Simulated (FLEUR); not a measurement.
## Magnetic state of CrSBr from several starts

Does CrSBr prefer parallel or opposed moments?

Main program and level: FLEUR MaX-R8.1; PBE with U = 3.5 eV on Cr d; all-electron FLAPW, Dirac cores, scalar-relativistic bands.

The experiments to compare with:

“Spin waves and magnetic exchange Hamiltonian in CrSBr” (2022, arxiv:2204.12461) reports for CrSBr, layered orthorhombic van der Waals, by single crystal neutron diffraction refinement (vapour-grown plate-shaped single crystal, 5 K): moment (static ordered moment per Cr) 3.56 ± 0.02 μB [refined moment exceeds the spin-only 3 muB; authors attribute the excess to a small …].

### Step 1. Set-up

The structure is orthorhombic, space group Pmmn (No. 59). The conventional cell has a = 3.540 Å, b = 4.755 Å, c = 8.394 Å, α = 90.00°, β = 90.00°, γ = 90.00°. Nearest to Cr lie 4 S at 2.39 to 2.42 Å and 2 Br at 2.51 Å. Nearest to S lie 4 Cr at 2.39 to 2.42 Å. Nearest to Br lie 2 Cr at 2.51 Å. Farther neighbours and most contacts between anions are not listed.

Structure file:

```cif
data_structure
_symmetry_space_group_name_H-M 'P 1'
_symmetry_Int_Tables_number 1
_cell_length_a 3.5405
_cell_length_b 4.7555
_cell_length_c 8.3940
_cell_angle_alpha 90.000
_cell_angle_beta 90.000
_cell_angle_gamma 90.000
_cell_volume 141.33
loop_
_atom_site_label
_atom_site_type_symbol
_atom_site_fract_x
_atom_site_fract_y
_atom_site_fract_z
_atom_site_occupancy
Cr1 Cr 0.50000 0.00000 0.87874 1
Cr2 Cr 0.00000 0.50000 0.12126 1
S3 S 0.50000 0.50000 0.92950 1
S4 S 0.00000 0.00000 0.07050 1
Br5 Br 0.00000 0.00000 0.66596 1
Br6 Br 0.50000 0.50000 0.33404 1
```

The cell comes from a database of computed structures and need not be the stable phase.

### Step 2. Run 1 (ferro ++)

The parallel start comes first: it shows whether parallel moments hold. A Hubbard U acts on the open shell, since semilocal functionals spread its electrons too much.

inpgen writes inp.xml from crystal.txt; cutoffs, mixing, functional, smearing and local orbitals are then set in the file. The k list default-1 (kpts.xml, not shown) is a Γ-centred 8×6×4 mesh; where the ranks do not divide the number of points, some are split in two of half the weight.

inp.xml

```
<?xml version="1.0" encoding="UTF-8" standalone="no"?>
<fleurInput fleurInputVersion="0.39">
   <comment>
      CrSBr
   </comment>
   <calculationSetup>
      <cutoffs Kmax="4.31" Gmax="12.9" GmaxXC="12.9" numbands="0"/>
      <scfLoop itmax="120" minDistance="0.0001" maxIterBroyd="15" imix="Anderson" alpha="0.05" precondParam="0.0" spinf="2.0" sdNocoIR="T"/>
      <coreElectrons ctail="T" frcor="F" kcrel="0" coretail_lmax="0"/>
      <xcFunctional name="pbe" relativisticCorrections="F"/>
      <magnetism jspins="2"/>
      <soc l_soc="F" theta="0.0" phi="0.0" spav="F"/>
      <expertModes spex="0" secvar="F"/>
      <geometryOptimization l_f="F" forcealpha="1.0" forcemix="BFGS" epsdisp="0.00001" epsforce="0.00001"/>
      <ldaU l_linMix="F" mixParam="0.05" spinf="1.0"/>
   </calculationSetup>
   <cell>
      <bzIntegration valenceElectrons="54.0" mode="hist" fermiSmearingEnergy="0.00367493">
         <kPointListSelection listName="default-1"/>
         <xi:include xmlns:xi="http://www.w3.org/2001/XInclude" href="kpts.xml"> </xi:include>
      </bzIntegration>
      <xi:include xmlns:xi="http://www.w3.org/2001/XInclude" href="sym.xml"> </xi:include>
      <bulkLattice scale="1.0">
         <bravaisMatrix>
            <row-1>    6.6904924607584748     0.0000000000000000     0.0000000000000000</row-1>
            <row-2>    0.0000000000000000     8.9865393897448929     0.0000000000000000</row-2>
            <row-3>    0.0000000000000000     0.0000000000000000    15.8624411197937754</row-3>
         </bravaisMatrix>
      </bulkLattice>
   </cell>
   <atomSpecies>
      <species name="Chromium (3.001" element="Cr" atomicNumber="24">
         <mtSphere radius="2.67" gridPoints="883" logIncrement="0.014"/>
         <atomicCutoffs lmax="10" lnonsphr="8"/>
         <electronConfig flipSpins="F">
            <coreConfig>(1s1/2) (2s1/2) (2p1/2) (2p3/2)</coreConfig>
            <valenceConfig>(3s1/2) (3p1/2) (3p3/2) (4s1/2) (3d3/2) (3d5/2)</valenceConfig>
            <stateOccupation state="(4s1/2)" spinUp="0.5" spinDown="0.5"/>
            <stateOccupation state="(3d3/2)" spinUp="1.0005" spinDown="0.9995"/>
            <stateOccupation state="(3d5/2)" spinUp="3.0" spinDown="0.0"/>
         </electronConfig>
         <energyParameters s="4" p="4" d="3" f="4"/>
         <ldaU l="2" U="3.5" J="0.0" l_amf="F"/>
         <lo type="SCLO" l="0" n="3" eDeriv="0"/>
         <lo type="SCLO" l="1" n="3" eDeriv="0"/>
      </species>
      <species name="Sulfur (S)" element="S" atomicNumber="16">
         <mtSphere radius="1.74" gridPoints="575" logIncrement="0.02"/>
         <atomicCutoffs lmax="6" lnonsphr="4"/>
         <electronConfig flipSpins="F">
            <coreConfig>(1s1/2) (2s1/2) (2p1/2) (2p3/2)</coreConfig>
            <valenceConfig>(3s1/2) (3p1/2) (3p3/2)</valenceConfig>
            <stateOccupation state="(3p1/2)" spinUp="0.666667" spinDown="0.666667"/>
            <stateOccupation state="(3p3/2)" spinUp="1.333333" spinDown="1.333333"/>
         </electronConfig>
         <energyParameters s="3" p="3" d="3" f="4"/>
      </species>
      <species name="Bromine (Br)" element="Br" atomicNumber="35">
         <mtSphere radius="1.97" gridPoints="651" logIncrement="0.019"/>
         <atomicCutoffs lmax="8" lnonsphr="6"/>
         <electronConfig flipSpins="F">
            <coreConfig>(1s1/2) (2s1/2) (2p1/2) (2p3/2) (3s1/2) (3p1/2) (3p3/2) (3d3/2) (3d5/2)</coreConfig>
            <valenceConfig>(4s1/2) (4p1/2) (4p3/2)</valenceConfig>
            <stateOccupation state="(4p1/2)" spinUp="0.833333" spinDown="0.833333"/>
            <stateOccupation state="(4p3/2)" spinUp="1.666667" spinDown="1.666667"/>
         </electronConfig>
         <energyParameters s="4" p="4" d="4" f="4"/>
      </species>
   </atomSpecies>
   <atomGroups>
      <atomGroup species="Chromium (3.001">
         <relPos label="                   1">1.000/4.000 -1.000/4.000 -.1212566000</relPos>
         <relPos label="                   2">-1.000/4.000 1.000/4.000 .1212566000</relPos>
         <force calculate="T" relaxXYZ="TTT"/>
      </atomGroup>
      <atomGroup species="Sulfur (S)">
         <relPos label="                   3">1.000/4.000 1.000/4.000 -.0704985700</relPos>
         <relPos label="                   4">-1.000/4.000 -1.000/4.000 .0704985700</relPos>
         <force calculate="T" relaxXYZ="TTT"/>
      </atomGroup>
      <atomGroup species="Bromine (Br)">
         <relPos label="                   5">-1.000/4.000 -1.000/4.000 -.3340421400</relPos>
         <relPos label="                   6">1.000/4.000 1.000/4.000 .3340421400</relPos>
         <force calculate="T" relaxXYZ="TTT"/>
      </atomGroup>
   </atomGroups>
   <output dos="F" band="F" slice="F">
      <bandDOS minEnergy="-.5*Htr" maxEnergy="0.5*Htr" sigma="0.015" storeEVData="T"/>
      <plotting iplot="0" polar="F">
         <plot TwoD="T" vec1="  1.0  0.0  0.0" vec2="  0.0  1.0  0.0" vec3="  0.0  0.0  1.0" zero="  0.0  0.0  0.0" file="plot"/>
      </plotting>
      <moessbauerParams electricFieldGradient="F" isomerShift="F" coreHyperfine="F" valenceHyperfine="F"/>
   </output>
</fleurInput>
```

crystal.txt

```
CrSBr
&input film=F cartesian=F /
3.54045614000  0.00000000000  0.00000000000
0.00000000000  4.75547185000  0.00000000000
0.00000000000  0.00000000000  8.39404235000
1.8897261246
1.0 1.0 1.0

6
24 0.50000000000  0.00000000000  0.87874340000 : 3.001
24 0.00000000000  0.50000000000  0.12125660000 : 3.001
16 0.50000000000  0.50000000000  0.92950143000
16 0.00000000000  0.00000000000  0.07049857000
35 0.00000000000  0.00000000000  0.66595786000
35 0.50000000000  0.50000000000  0.33404214000

&kpt div1=8 div2=6 div3=4 gamma=T /
```

The run is started by

```
> OMP_NUM_THREADS=1 inpgen -f crystal.txt > inpgen.log  # inp.xml is then edited as shown
> OMP_NUM_THREADS=1 mpirun -n 4 fleur_MPI > fleur.log
```

Output:

```text
Welcome to FLEUR        (www.flapw.de)
      MaX-Release 8.1          (www.max-centre.eu)

 ========== k-point set info ==========
 Selected k-point list: default-1
 k-point list type: mesh
 8 x 6 x 4
 Number of k points: 60

 ------------Calculation Setup---------------------------
 Number of MPI-tasks      :            4
 Number of PE/node        :            4
 Number of OMP-threads    :            1
 k-points in parallel     :            4
 pe's per k-point         :            1
 No of k-point loops      :           15
 Eigenvalue solver        :       lapack
 Number of basis functions:         1344
 Approximate size of matrices (H+S) per k-point:         0.027 GB
 --------------------------------------------------------
 no density matrix found ... skipping LDA+U
 Reset of history
 Iteration:     1   Distance:      20.47670749 me/bohr^3
 Iteration:     2   Distance:      17.98735272 me/bohr^3
 Iteration:     3   Distance:      15.17206307 me/bohr^3
 Iteration:     4   Distance:       9.71448643 me/bohr^3
 Iteration:     5   Distance:      13.29198914 me/bohr^3
 Iteration:     6   Distance:       2.89363735 me/bohr^3
 Iteration:     7   Distance:       1.75134769 me/bohr^3
 Iteration:     8   Distance:       1.39328392 me/bohr^3
 Iteration:     9   Distance:       1.27282860 me/bohr^3
 Iteration:    10   Distance:       0.33730725 me/bohr^3
 Iteration:    11   Distance:       0.46436505 me/bohr^3
 Iteration:    12   Distance:       0.24595399 me/bohr^3
 Iteration:    13   Distance:       0.11278971 me/bohr^3
 Iteration:    14   Distance:       0.05135193 me/bohr^3
 Iteration:    15   Distance:       0.03519221 me/bohr^3
 Iteration:    16   Distance:       0.01425457 me/bohr^3
 Iteration:    17   Distance:       0.01395449 me/bohr^3
 Iteration:    18   Distance:       0.01173784 me/bohr^3
 Iteration:    19   Distance:       0.00536825 me/bohr^3
 Iteration:    20   Distance:       0.00392303 me/bohr^3
 Iteration:    21   Distance:       0.00329621 me/bohr^3
 Iteration:    22   Distance:       0.00206072 me/bohr^3
 Iteration:    23   Distance:       0.00041885 me/bohr^3
 Iteration:    24   Distance:       0.00015393 me/bohr^3
 Iteration:    25   Distance:       0.00015618 me/bohr^3
 Iteration:    26   Distance:       0.00005531 me/bohr^3

 ********************************************************************
 Run finished successfully
 Stop message:
   all done
 ********************************************************************

--- out.xml (last complete iteration) ---
<iteration numberForCurrentRun="   26" overallNumber="   26">
         [... left out ...]
         <bandgap value="0.8417496587" units="eV"/>
         <sumValenceSingleParticleEnergies value="-28.3490985802" units="Htr"/>
         <FermiEnergy value="0.1520958619" units="Htr"/>
         <valenceDensity>
            <mtCharges spin="1">
               <mtCharge atomType="1" total="8.3266975" s="1.2323101" p="3.3110551" d="3.7159942" f="0.0519150"/>
               <mtCharge atomType="2" total="1.4361149" s="0.5433725" p="0.8748948" d="0.0164204" f="0.0012060"/>
               <mtCharge atomType="3" total="2.0367601" s="0.7136531" p="1.3144605" d="0.0072977" f="0.0011142"/>
            </mtCharges>
            <mtCharges spin="2">
               <mtCharge atomType="1" total="5.1148915" s="1.1845574" p="3.2691040" d="0.5892641" f="0.0536327"/>
               <mtCharge atomType="2" total="1.5764415" s="0.5521468" p="1.0163605" d="0.0075102" f="0.0003684"/>
               <mtCharge atomType="3" total="2.0784717" s="0.7132534" p="1.3602501" d="0.0044444" f="0.0004586"/>
            </mtCharges>
            <spinDependentCharge spin="1" total="30.0000894" interstitial="6.4009444" mtSpheres="23.5991450"/>
            <spinDependentCharge spin="2" total="23.9999106" interstitial="6.4603013" mtSpheres="17.5396093"/>
            <totalCharge value="54.0000000000"/>
         </valenceDensity>
         [... left out ...]
         <allElectronCharges>
            <spinDependentCharge spin="1" total="78.0000894" interstitial="6.4159532" mtSpheres="71.5841362"/>
            <spinDependentCharge spin="2" total="71.9999106" interstitial="6.4753602" mtSpheres="65.5245504"/>
            <totalCharge value="149.9999999385"/>
         </allElectronCharges>
         <magneticMomentsInMTSpheres units="muBohr">
            <globalMagMoment atomType="1" vec="0.00000   0.00000   3.21181"/>
            <localMagMoment atomType="1" vec="0.00000   0.00000   3.21181"/>
            <globalMagMoment atomType="2" vec="0.00000   0.00000  -0.14032"/>
            <localMagMoment atomType="2" vec="0.00000   0.00000  -0.14032"/>
            <globalMagMoment atomType="3" vec="0.00000   0.00000  -0.04169"/>
            <localMagMoment atomType="3" vec="0.00000   0.00000  -0.04169"/>
         </magneticMomentsInMTSpheres>
         <moessbauerParams unitsHFF="kG" unitsIS="e/bohr^3" unitsEFG="Htr/bohr^2">
         </moessbauerParams>
         <totalEnergy value="    -8113.4848477500" units="Htr">
            <sumOfEigenvalues value="    -4703.6051789641">
               <coreElectrons value="-4675.2560803839"/>
               <valenceElectrons value="-28.3490985802"/>
            </sumOfEigenvalues>
            <densityCoulombPotentialIntegral value="-12544.0564066536"/>
            <densityEffectivePotentialIntegral value="-12977.4138772465"/>
            <chargeDenXCDenIntegral value="-333.6428717334"/>
            <FockExchangeEnergyValence value="0.0000000000"/>
            <FockExchangeEnergyCore value="0.0000000000"/>
            <atomTypeDependentContributions atomType="1">
               <electronNucleiInteractionDifferentMTs value="2506.0306519453"/>
               <MadelungTerm value="-8.7993734959"/>
            </atomTypeDependentContributions>
            <atomTypeDependentContributions atomType="2">
               <electronNucleiInteractionDifferentMTs value="932.6138588576"/>
               <MadelungTerm value="-25.3391332657"/>
            </atomTypeDependentContributions>
            <atomTypeDependentContributions atomType="3">
               <electronNucleiInteractionDifferentMTs value="6257.5736923373"/>
               <MadelungTerm value="-51.6735245970"/>
            </atomTypeDependentContributions>
            <dftUCorrection value="-0.4077635267"/>
            <tkbTimesEntropy value="0.0000610107"/>
            <freeEnergy value="-8113.4849087607"/>
            <extrapolationTo0K value="-8113.4848782553"/>
         </totalEnergy>
         <ldaUDensityMatrix>
            <densityMatrixFor spin="1" atomType="1" uIndex="1" l="2" U="3.50000000" J="0.00000000">
               (+0.75088,+0.00000) (+0.00000,+0.00000) (-0.16025,+0.00000) (+0.00000,+0.00000) (-0.19177,+0.00000)
               (+0.00000,+0.00000) (+0.70226,+0.00000) (+0.00000,+0.00000) (+0.23677,+0.00000) (+0.00000,+0.00000)
               (-0.16025,+0.00000) (+0.00000,+0.00000) (+0.80972,+0.00000) (+0.00000,+0.00000) (-0.16025,+0.00000)
               (+0.00000,+0.00000) (+0.23677,+0.00000) (+0.00000,+0.00000) (+0.70226,+0.00000) (+0.00000,+0.00000)
               (-0.19177,+0.00000) (+0.00000,+0.00000) (-0.16025,+0.00000) (+0.00000,+0.00000) (+0.75088,+0.00000)
            </densityMatrixFor>
            <densityMatrixFor spin="2" atomType="1" uIndex="1" l="2" U="3.50000000" J="0.00000000">
               (+0.11316,+0.00000) (+0.00000,+0.00000) (+0.05440,+0.00000) (+0.00000,+0.00000) (+0.07120,+0.00000)
               (+0.00000,+0.00000) (+0.14016,+0.00000) (+0.00000,+0.00000) (-0.09623,+0.00000) (+0.00000,+0.00000)
               (+0.05440,+0.00000) (+0.00000,+0.00000) (+0.08261,+0.00000) (+0.00000,+0.00000) (+0.05440,+0.00000)
               (+0.00000,+0.00000) (-0.09623,+0.00000) (+0.00000,+0.00000) (+0.14016,+0.00000) (+0.00000,+0.00000)
               (+0.07120,+0.00000) (+0.00000,+0.00000) (+0.05440,+0.00000) (+0.00000,+0.00000) (+0.11316,+0.00000)
            </densityMatrixFor>
         </ldaUDensityMatrix>
         <ldaUDensityMatrixConvergence>
            <distance spin="1" distance="0.000005"/>
            <distance spin="2" distance="0.000005"/>
         </ldaUDensityMatrixConvergence>
         <densityConvergence units="me/bohr^3">
            <chargeDensity spin="1" distance="0.0000325616"/>
            <chargeDensity spin="2" distance="0.0000369575"/>
            <overallChargeDensity distance="0.0000423425"/>
            <spinDensity distance="0.0000553112"/>
         </densityConvergence>
      </iteration>
```

Elapsed: 12 min, on 4 MPI ranks of Arm Neoverse V1, shared host; peak memory 0.66 GiB; 46 min of CPU time.

Spin moment in the muffin-tin sphere by atom:

```
atom  spin moment in the muffin-tin sphere (μB)
 Cr1                                       3.21
 Cr2                                       3.21
  S3                                      -0.14
  S4                                      -0.14
 Br5                                      -0.04
 Br6                                      -0.04
```

Numbers from this step:

* free energy: -220779.1717 eV
* program's band gap on this mesh (in a metal only a level spacing): 0.8417 eV
* magnetization: 6.000 μB
* final state: ferromagnetic, with opposed induced moments

After 26 cycles the largest moment stands at 3.21 μB.

(Continued in part 2 of 3.)

[Logs and program files are shortened in this print: banners, set-up blocks, solver, clock and traceback lines can be left out without a mark of their own.]

[Logs are printed without paths, hosts, clocks, repeated set-up lines and the standing remarks that a program may print on its own settings, such as how far it seeks lower states.]

[Hosts, paths, dates, database ids (printed as entryN), source tags and the programs' standing remarks are cut or masked in the printed files.]

[Where a cell is said to come from a database of computed structures, the database is the Materials Project.]
